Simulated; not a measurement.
**H_i (antibonding, by C) (+1) in a 54-atom cell of SiC (F-43m)**

Aim: the structure, spin and electronic states of H_i (antibonding, by C) in SiC (F-43m) with charge +1. The model is a cell of 54 host atoms with 1 H put in.

Calculated with an electronic-structure code; plane-wave PAW DFT, r2SCAN; relaxation and single points of a defect supercell at fixed charge in a uniform background.

### 1. The starting structure

The cell holds 55 atoms: 27 Si, 27 C and 1 H. Its edges and angles: a = 9.242 Å, b = 9.242 Å, c = 9.242 Å, α = 60.0°, β = 60.0°, γ = 60.0°. It derives from SiC (space group F-43m). Nearest the centre at fractional (0.465, 0.465, 0.271): H55 at 0.00 Å, C28 at 1.10 Å, Si33 at 1.84 Å, Si45 at 1.84 Å, Si27 at 1.84 Å, C44 at 2.27 Å, C32 at 2.27 Å, C26 at 2.27 Å. The cell carries charge +1.

Coordinates:

```xyz
55
Lattice="0.0000 6.5348 6.5348 6.5348 0.0000 6.5348 6.5348 6.5348 0.0000" Properties=species:S:1:pos:R:3 pbc="T T T"
Si    0.0000    0.0000    0.0000
C     1.0891    1.0891    1.0891
Si    2.1783    2.1783    0.0000
C     3.2674    3.2674    1.0891
Si    4.3566    4.3566    0.0000
C     5.4457    5.4457    1.0891
Si    2.1783    0.0000    2.1783
C     3.2674    1.0891    3.2674
Si    4.3566    2.1783    2.1783
C     5.4457    3.2674    3.2674
Si    6.5348    4.3566    2.1783
C     7.6240    5.4457    3.2674
Si    4.3566    0.0000    4.3566
C     5.4457    1.0891    5.4457
Si    6.5348    2.1783    4.3566
C     7.6240    3.2674    5.4457
Si    8.7131    4.3566    4.3566
C     9.8023    5.4457    5.4457
Si    0.0000    2.1783    2.1783
C     1.0891    3.2674    3.2674
Si    2.1783    4.3566    2.1783
C     3.2674    5.4457    3.2674
Si    4.3566    6.5348    2.1783
C     5.4457    7.6240    3.2674
Si    2.1783    2.1783    4.3566
C     3.2674    3.2674    5.4457
Si    4.3566    4.3566    4.3566
C     5.4457    5.4457    5.4457
Si    6.5348    6.5348    4.3566
C     7.6240    7.6240    5.4457
Si    4.3566    2.1783    6.5348
C     5.4457    3.2674    7.6240
Si    6.5348    4.3566    6.5348
C     7.6240    5.4457    7.6240
Si    8.7131    6.5348    6.5348
C     9.8023    7.6240    7.6240
Si    0.0000    4.3566    4.3566
C     1.0891    5.4457    5.4457
Si    2.1783    6.5348    4.3566
C     3.2674    7.6240    5.4457
Si    4.3566    8.7131    4.3566
C     5.4457    9.8023    5.4457
Si    2.1783    4.3566    6.5348
C     3.2674    5.4457    7.6240
Si    4.3566    6.5348    6.5348
C     5.4457    7.6240    7.6240
Si    6.5348    8.7131    6.5348
C     7.6240    9.8023    7.6240
Si    4.3566    4.3566    8.7131
C     5.4457    5.4457    9.8023
Si    6.5348    6.5348    8.7131
C     7.6240    7.6240    9.8023
Si    8.7131    8.7131    8.7131
C     9.8023    9.8023    9.8023
H     4.8107    4.8107    6.0807
```

Screening for the image-charge correction: ε∞ = 7.01, ε0 = 10.34, computed on the host (DFPT, PBEsol, on the LDA cell), and a cell off the functional's own equilibrium shifts the ionic part.

The cell's shortest repeat is 9.2 Å.

### 2. Geometry, r2SCAN

Random displacements of about 0.05 Å break the site symmetry at the start, so that the relaxation can reach a distorted minimum if there is one. Forces are taken on a 2×2×2 shifted mesh. The cell holds 1 electron fewer than the neutral one, with a uniform background that keeps it neutral on the whole.

qp1.relax/input.yaml

```yaml
crystal:
  lattice:
    - [0.0, 2.17828075, 2.17828075]
    - [2.17828075, 0.0, 2.17828075]
    - [2.17828075, 2.17828075, 0.0]
  atoms:
    - { symbol: Si, position: [0.0, 0.0, 0.0] }
    - { symbol: C, position: [0.25, 0.25, 0.25] }
  supercell: [3, 3, 3]
  defects:
    - { interstitial: { symbol: H, position: [0.465256, 0.465256, 0.2709] } }
total_charge: 1
basis:
  ecutwfc: 500
  xc_grid: 2
hamiltonian:
  xc: r2scan
kpoints:
  mp_grid: { grid: [2, 2, 2], shift: [0.5, 0.5, 0.5] }
scf:
  occupations: { method: fixed }
  max_iter: 100
output:
  forces: true
  charged_corrections: { epsilon: 7.01, static_epsilon: 10.34 }
relax:
  f_tol: 0.02
  max_steps: 80
  random_displacement: { amplitude: 0.05, seed: 9822 }
checkpoint:
  write: "../qp1.relax.run"
  compress: false
  write_wavefunctions: true
  write_every: 100000
```

On the command line:

```sh
dft run input.yaml --threads 4 --pin off --max-ram 7536MiB --backend cpu --events-out ev --progress --plain --runs-dir out
```

Numbers of over 12 decimals in the logs are rounded to 6 here.

The log of the run:

```text
[... repeated set-up lines and file paths are left out, and long positions are rounded to six places ...]
Engine: dft, x86_64-unknown-linux-gnu
Pseudopotentials: kind: paw
Pseudopotential: Si, paw, valence charge 4, recommended cutoff 500 eV (meta_gga), Si.paw
Pseudopotential: C, paw, valence charge 4, recommended cutoff 500 eV (meta_gga), C.paw
Pseudopotential: H, paw, valence charge 1, recommended cutoff 500 eV (meta_gga), H.paw
Functional definition: r2SCAN
  parameter k0 = 0.174
  parameter k1 = 0.065
  parameter a1 = 4.9479
  exchange = r2scan_x(k0 = k0, k1 = k1, a1 = a1)
  correlation = r2scan_c
Crystal: 55 atoms, lattice volume = 558.130 Å³
Basis set: ecut = 500 eV, 14163 PW (Γ), exchange–correlation on 144×144×144 points (8 copies of the dense FFT grid, shifted against one another)
Bands: 163, of which v1, the nominal top of the filled ones, is band 108 counted from 1 (107 counted from 0)
Symmetry: 1 space group operations
k-points: 4 of 8 (time reversal used)
Non-local potential: Si, projectors of the file, l = 0: 2, l = 1: 2, l = 2: 2
Non-local potential: C, projectors of the file, l = 0: 2, l = 1: 2, l = 2: 1
Non-local potential: H, projectors of the file, l = 0: 2, l = 1: 1
PAW form: soft (Blöchl's): semilocal exchange-correlation on the pseudo side does not see the compensation charge
PAW frozen core: Si, regenerated for the run's functional (the file was generated under x = pbe(κ = 0.804, μ = 0.219515), c = pbe(β = 0.066725))
PAW frozen core: C, regenerated for the run's functional (the file was generated under x = pbe(κ = 0.804, μ = 0.219515), c = pbe(β = 0.066725))
PAW one-centre angular grid: Si, 302 points (default); XC on 160 Gauss nodes
PAW one-centre angular grid: C, 302 points (default); XC on 239 of its mesh's 2573 points in the sphere
PAW one-centre angular grid: H, 302 points (default); XC on 160 Gauss nodes
Initial density: superposition of atomic densities (neutral atoms scaled as one to the charged cell's electrons: chi_scale 0, normalization atom), corrected by the library's trained network
Initial wavefunctions: pseudopotential atomic-orbital guess
Functional: x = r2scan, c = r2scan; τ floored in thin density (d = 2e-4 eV/Å³)
SCF iter   1: F=—  HF=-24087.063432 eV  |F-HF|=—  |Δ(HF+E_count)|=         —  Δρ=7.34e-3  dr2=4.15e-1  dr2_τ=5.42e0  ethr=1.77e-3  ⟨swp⟩=5.0  Hψ=2336  notcnv=0  defer=210
preconditioner: auto → Resta (q_TF=auto, 2.329 Å⁻¹)  ε∞=4.2  [insulator: Δε(μ)=2.161 eV  Ē_g=12.875 eV  n_scr=112 (ndim 8)  ℏωp=23.1 eV  f_vac=0.000  ε∞_Penn≈4.2]
SCF iter   2: F=—  HF=-24088.154427 eV  |F-HF|=—  |Δ(HF+E_count)|=    1.09e0  Δρ=5.07e-3  dr2=1.30e-1  dr2_τ=2.22e-3  ethr=1.92e-4  ⟨swp⟩=2.5  Hψ=1134  notcnv=0  defer=211
SCF iter   3: F=—  HF=-24088.140819 eV  |F-HF|=—  |Δ(HF+E_count)|=   1.36e-2  Δρ=6.60e-4  dr2=1.99e-3  dr2_τ=4.21e-4  ethr=6.02e-5  ⟨swp⟩=2.8  Hψ=902  notcnv=0  defer=212
SCF iter   4: F=—  HF=-24088.141039 eV  |F-HF|=—  |Δ(HF+E_count)|=   2.20e-4  Δρ=2.15e-4  dr2=2.54e-4  dr2_τ=3.05e-5  ethr=9.22e-7  ⟨swp⟩=2.0  Hψ=994  notcnv=0  defer=212
SCF iter   5: F=—  HF=-24088.141080 eV  |F-HF|=—  |Δ(HF+E_count)|=   4.04e-5  Δρ=6.37e-5  dr2=2.12e-5  dr2_τ=2.04e-6  ethr=1.17e-7  ⟨swp⟩=2.0  Hψ=890  notcnv=0  defer=212
SCF iter   6: F=-24088.141090 eV  HF=-24088.141090 eV  |F-HF|=8.28e-8  |Δ(HF+E_count)|=   1.04e-5  Δρ=1.51e-5  dr2=1.18e-6  dr2_τ=1.34e-7  ethr=4.63e-9  ⟨swp⟩=4.0  Hψ=1946  notcnv=0
SCF 1 converged in 6 iterations: F = -24088.141090 eV  dr2 = 1.18e-6
  greatest PAW one-centre occupation: 0.679 electrons in one spin orbital (limit 2), on the C atom at site 27 (counted from 0), in its partial waves of l = 0
relax step   1: F+E_penalty+E_count = -24088.14108992 eV  Δ(F+E_penalty+E_count) = +0.000e0 eV  max|allowed force component| = 3.581e0 eV/Å  Δτ_max = 0.0000 Å  (6 SCF iters, dr2 threshold 1.00e-5 eV, accepted)
[... the SCF cycles and remarks between the steps are left out from here to the last step ...]
relax step   2: F+E_penalty+E_count = -24090.02394578 eV  Δ(F+E_penalty+E_count) = -1.883e0 eV  max|allowed force component| = 1.433e0 eV/Å  Δτ_max = 0.0902 Å  (5 SCF iters, dr2 threshold 1.00e-4 eV, accepted)
relax step   3: F+E_penalty+E_count = -24090.51623576 eV  Δ(F+E_penalty+E_count) = -4.923e-1 eV  max|allowed force component| = 4.099e-1 eV/Å  Δτ_max = 0.0676 Å  (5 SCF iters, dr2 threshold 1.00e-4 eV, accepted)
relax step   4: F+E_penalty+E_count = -24090.52403808 eV  Δ(F+E_penalty+E_count) = -7.802e-3 eV  max|allowed force component| = 7.292e-2 eV/Å  Δτ_max = 0.0145 Å  (4 SCF iters, dr2 threshold 1.38e-5 eV, accepted)
relax step   5: F+E_penalty+E_count = -24090.52421716 eV  Δ(F+E_penalty+E_count) = -1.791e-4 eV  max|allowed force component| = 1.395e-2 eV/Å  Δτ_max = 0.0022 Å  (4 SCF iters, accepted)
relax step   6: F+E_penalty+E_count = -24090.52423834 eV  Δ(F+E_penalty+E_count) = -2.117e-5 eV  max|allowed force component| = 8.671e-3 eV/Å  Δτ_max = 0.0011 Å  (3 SCF iters, accepted)
relax step   7: F+E_penalty+E_count = -24090.52426455 eV  Δ(F+E_penalty+E_count) = -2.621e-5 eV  max|allowed force component| = 1.436e-2 eV/Å  Δτ_max = 0.0027 Å  (3 SCF iters, accepted)
relax step   8: F+E_penalty+E_count = -24090.52431754 eV  Δ(F+E_penalty+E_count) = -5.299e-5 eV  max|allowed force component| = 2.282e-2 eV/Å  Δτ_max = 0.0067 Å  (4 SCF iters, accepted)
relax step   9: F+E_penalty+E_count = -24090.52459365 eV  Δ(F+E_penalty+E_count) = -2.761e-4 eV  max|allowed force component| = 6.962e-2 eV/Å  Δτ_max = 0.0563 Å  (5 SCF iters, dr2 threshold 5.21e-7 eV, accepted)
relax step  10: F+E_penalty+E_count = -24090.52495608 eV  Δ(F+E_penalty+E_count) = -3.624e-4 eV  max|allowed force component| = 6.592e-2 eV/Å  Δτ_max = 0.0108 Å  (3 SCF iters, dr2 threshold 4.85e-6 eV, accepted)
relax step  11: F+E_penalty+E_count = -24090.52188520 eV  Δ(F+E_penalty+E_count) = +3.071e-3 eV  max|allowed force component| = 4.145e-1 eV/Å  Δτ_max = 0.1497 Å  (5 SCF iters, dr2 threshold 3.90e-6 eV, rejected (line search))
relax step  12: F+E_penalty+E_count = -24090.52815731 eV  Δ(F+E_penalty+E_count) = -3.201e-3 eV  max|allowed force component| = 6.118e-2 eV/Å  Δτ_max = 0.0749 Å  (6 SCF iters, accepted)
relax step  13: F+E_penalty+E_count = -24090.52789837 eV  Δ(F+E_penalty+E_count) = +2.589e-4 eV  max|allowed force component| = 1.817e-1 eV/Å  Δτ_max = 0.0960 Å  (5 SCF iters, dr2 threshold 3.22e-6 eV, rejected (line search))
relax step  14: F+E_penalty+E_count = -24090.52974766 eV  Δ(F+E_penalty+E_count) = -1.590e-3 eV  max|allowed force component| = 2.713e-2 eV/Å  Δτ_max = 0.0480 Å  (5 SCF iters, accepted)
SCF iter   1: F=—  HF=-24090.530404 eV  |F-HF|=—  |Δ(HF+E_count)|=         —  Δρ=6.36e-4  dr2=1.75e-3  dr2_τ=6.69e-4  ethr=5.47e-6  ⟨swp⟩=5.0  Hψ=1508  notcnv=0  defer=212
SCF iter   2: F=—  HF=-24090.530353 eV  |F-HF|=—  |Δ(HF+E_count)|=   5.11e-5  Δρ=3.40e-4  dr2=4.16e-4  dr2_τ=8.93e-6  ethr=8.11e-7  ⟨swp⟩=2.0  Hψ=798  notcnv=0  defer=210
SCF iter   3: F=—  HF=-24090.530364 eV  |F-HF|=—  |Δ(HF+E_count)|=   1.09e-5  Δρ=4.57e-5  dr2=7.10e-6  dr2_τ=1.14e-6  ethr=1.92e-7  ⟨swp⟩=2.0  Hψ=885  notcnv=0  defer=201
SCF iter   4: F=—  HF=-24090.530086 eV  |F-HF|=—  |Δ(HF+E_count)|=   2.78e-4  Δρ=1.20e-5  dr2=5.88e-7  dr2_τ=9.54e-8  ethr=3.29e-9  ⟨swp⟩=2.0  Hψ=890  notcnv=0  defer=194
SCF iter   5: F=-24090.530086 eV  HF=-24090.530086 eV  |F-HF|=8.87e-9  |Δ(HF+E_count)|=   1.60e-7  Δρ=2.29e-6  dr2=2.27e-8  dr2_τ=2.63e-9  ethr=4.63e-11  ⟨swp⟩=5.0  Hψ=2097  notcnv=0
SCF 15 converged in 5 iterations: F = -24090.530086 eV  dr2 = 2.27e-8
relax step  15: F+E_penalty+E_count = -24090.53008611 eV  Δ(F+E_penalty+E_count) = -3.385e-4 eV  max|allowed force component| = 3.732e-3 eV/Å  Δτ_max = 0.0249 Å  (5 SCF iters, accepted)
NSCF: frozen V_eff on 4 k-points
the band table was solved once a step of the walk had ended and its energy, with any forces and stress, was formed, with the checks that follow a solve (3651 applications of the Hamiltonian). They found nothing against the state; [...]
iter 1 solved again at ethr=1.05e-11 eV; its pass at ethr=3.10e-3 eV (dr2=2.27e-8 eV) is discarded
SCF iter   1: F=—  HF=-24090.530086 eV  |F-HF|=—  |Δ(HF+E_count)|=         —  Δρ=2.29e-6  dr2=2.27e-8  dr2_τ=2.63e-9  ethr=1.05e-11  ⟨swp⟩=1.0  Hψ=1820  notcnv=0
SCF iter   2: F=-24090.530086 eV  HF=-24090.530086 eV  |F-HF|=5.48e-9  |Δ(HF+E_count)|=   7.80e-9  Δρ=1.32e-6  dr2=7.11e-9  dr2_τ=2.61e-10  ethr=1.05e-11  ⟨swp⟩=3.0  Hψ=1531  notcnv=0
SCF 16 converged in 2 iterations: F = -24090.530086 eV  dr2 = 7.11e-9
NSCF: frozen V_eff on 4 k-points
the band table was solved once a step of the walk had ended and its energy, with any forces and stress, was formed, with the checks that follow a solve (2351 applications of the Hamiltonian). They found nothing against the state; [...]
SCF converged after 2 iterations
Free energy (F): -24090.530086 eV
Harris-Foulkes:  -24090.530086 eV  (|F-HF|=5.48e-9)
Internal energy: -24090.530086 eV  (E = F + TS)
E sigma→0 (E₀):  -24090.530086 eV
Fermi energy:    9.292532 eV
--- Per-component energies (eV) ---
  E_band       = 686.011104
  E_kinetic    = 3674.960578
  E_local      = -2805.295920  (includes V_loc(G=0)·N_el)
  E_nonlocal   = 1358.061807
  E_hartree    = 878.948055
  E_xc         = -2736.475006
  E_vxc        = -3203.167926  (∫ρ·V_xc dr)
  E_paw        = -16747.710884  (= ΣΔE_a)
  E_vpaw       = -246.878191  (= ΣTr[D̂ρ^β])
  E_aug_tail   = -0.000212  (compensation charges beyond the density's cutoff)
  E_vtau       = 150.434858  (kinetic-family band-sum trace: ∫τ·v_τ [+ j·A + Jᵃ·Aᵃ] dr)
  E_ewald      = -7710.285924
  E_core_change = -2.732581  (= ΣΔE_core)
  E_smearing   = -0.000000  (= −TS)
  E_closure    = 0.000000  (closes the sum)
  E_deformation_potential = 18.146029  (in the stress; not in F)
  Σ components = -24090.530086   (vs F -24090.530086, Δ=0.00e0)
--- Forces (eV/Å), atoms counted from 1 ---
  atom   1  Si    -0.00051794    -0.00059937    -0.00002438
  atom   2  C      0.00023101     0.00042155     0.00005635
  [... 23 atoms left out ...]
  atom  26  C     -0.00076795    -0.00087926    -0.00131410
  atom  27  Si     0.00094569     0.00062220     0.00120854
  atom  28  C      0.00194000    -0.00035139     0.00130802
  [... 2 atoms left out ...]
  atom  31  Si    -0.00043099    -0.00057377     0.00082295
  atom  32  C     -0.00073762     0.00057221    -0.00107921
  atom  33  Si     0.00109003     0.00265566     0.00053933
  [... 10 atoms left out ...]
  atom  44  C     -0.00033276     0.00002443     0.00001059
  atom  45  Si     0.00282449    -0.00003610     0.00058457
  [... 3 atoms left out ...]
  atom  49  Si     0.00006297    -0.00016866     0.00022903
  [... 5 atoms left out ...]
  atom  55  H     -0.00083194    -0.00012839    -0.00376004
  max |Σ_I F_I| component: 2.55e-3 eV/Å
--- Charged-cell corrections in eV (Makov–Payne, q = +1.000 e, ε = 10.340) ---
  F (periodic)     = -24090.530086  (uncorrected; the corrections below are reported, never added to it)
  E_corr1          = +0.244266  (monopole, q²α_M/2εL)
  F Makov-Payne    = -24090.285820  (F + E_corr1; no measured alignment; for a localised charge, not one spread in a band: unchecked)
  no potential alignment in this run, which stands beside a crystal: run the host's input off dft write-host-input, and read the two finished runs by dft place-levels (neither reads a slab, a wire or a sheet, whose cell leaves a vacuum)
--- Band table (eV) ---
  k-point 0: bands = ["-6.8693", "-5.9080", "-5.3297", "-4.8649", [... 155 left out ...] "17.9062", "18.3105", "18.4129", "18.4209"]
  k-point 1: bands = ["-6.6443", "-6.0294", "-5.7037", "-5.3275", [... 155 left out ...] "17.9770", "18.0468", "18.0533", "18.2909"]
  [... further k-points left out ...]
--- Relaxed structure (15 steps of the walk, 13 accepted, 0 SCFs on fresh bases) ---
  F+E_penalty+E_count = -24090.53008611 eV   max|allowed force component| = 3.732e-3 eV/Å
  atoms:
    - { symbol: Si, position: [-0.000405, -5.715294493454975e-5, 0.000526] }
    - { symbol: C, position: [0.083322, 0.083795, 0.082999] }
    [... 23 atoms left out ...]
    - { symbol: C, position: [0.415491, 0.415676, 0.084770] }
    - { symbol: Si, position: [0.324946, 0.323164, 0.334302] }
    - { symbol: C, position: [0.421885, 0.420446, 0.409843] }
    [... 2 atoms left out ...]
    - { symbol: Si, position: [0.331320, 0.667719, 0.000652] }
    - { symbol: C, position: [0.415935, 0.750819, 0.084482] }
    - { symbol: Si, position: [0.328501, 0.680179, 0.334033] }
    [... 10 atoms left out ...]
    - { symbol: C, position: [0.750134, 0.416575, 0.084004] }
    - { symbol: Si, position: [0.677801, 0.329168, 0.333176] }
    [... 3 atoms left out ...]
    - { symbol: Si, position: [0.667097, 0.667481, 0.000550] }
    [... 5 atoms left out ...]
    - { symbol: H, position: [0.443046, 0.466176, 0.266705] }
```

It took 3.7 min on 4 threads of Intel Xeon Platinum 8375C at 2.90GHz (Ice Lake), shared host; peak memory 2.8 GiB; 13 min of CPU time.

The steps of the relaxation:

```tsv
step	energy less that of the first step (eV)	largest force component (eV/Å)
1	0.0000	3.5810
2	-1.8829	1.4329
3	-2.3751	0.4099
4	-2.3829	0.0729
5	-2.3831	0.0140
6	-2.3831	0.0087
7	-2.3832	0.0144
8	-2.3832	0.0228
9	-2.3835	0.0696
10	-2.3839	0.0659
11	-2.3808	0.4145
12	-2.3871	0.0612
13	-2.3868	0.1817
14	-2.3887	0.0271
15	-2.3890	0.0037
```

Relaxation steps 11, 13 were tried and not accepted.

The atoms that moved most (Å, from the sites as typed, ahead of the random displacement, the mean shift of all atoms taken out):

```tsv
atom	dx	dy	dz	length
H55	-0.024	-0.170	-0.137	0.220
Si27	-0.063	-0.046	-0.119	0.142
Si33	0.090	-0.025	0.059	0.111
Si45	-0.031	0.074	0.048	0.093
C28	-0.023	-0.008	0.061	0.066
C34	0.018	0.017	0.019	0.032
C30	-0.020	-0.020	0.008	0.029
C22	-0.010	0.019	-0.013	0.026
```

The largest force component ends at 0.0037 eV/Å, within the tolerance of 0.02 eV/Å. The energy fell by 2.39 eV, counted from the randomly displaced start.

Neighbours of H55 at the end:

```tsv
atom	distance (Å)
C28	1.110
Si27	1.806
Si33	1.974
C26	2.107
Si45	2.120
C32	2.270
C44	2.408
Si31	2.572
```

[end of part 1 of 2]

[Logs are printed without paths, hosts, clocks, repeated set-up lines and the standing remarks that a program may print on its own settings, such as how far it seeks lower states.]

[Hosts, paths, dates, database ids (printed as entryN), source tags and the programs' standing remarks are cut or masked in the printed files.]

[A defect's name tells the site on which it was built; relaxed atoms can leave that site.]

[For some hosts the program warned that the k-mesh of the response run may be too coarse for force constants and the static dielectric constant; such warnings are not shown here.]
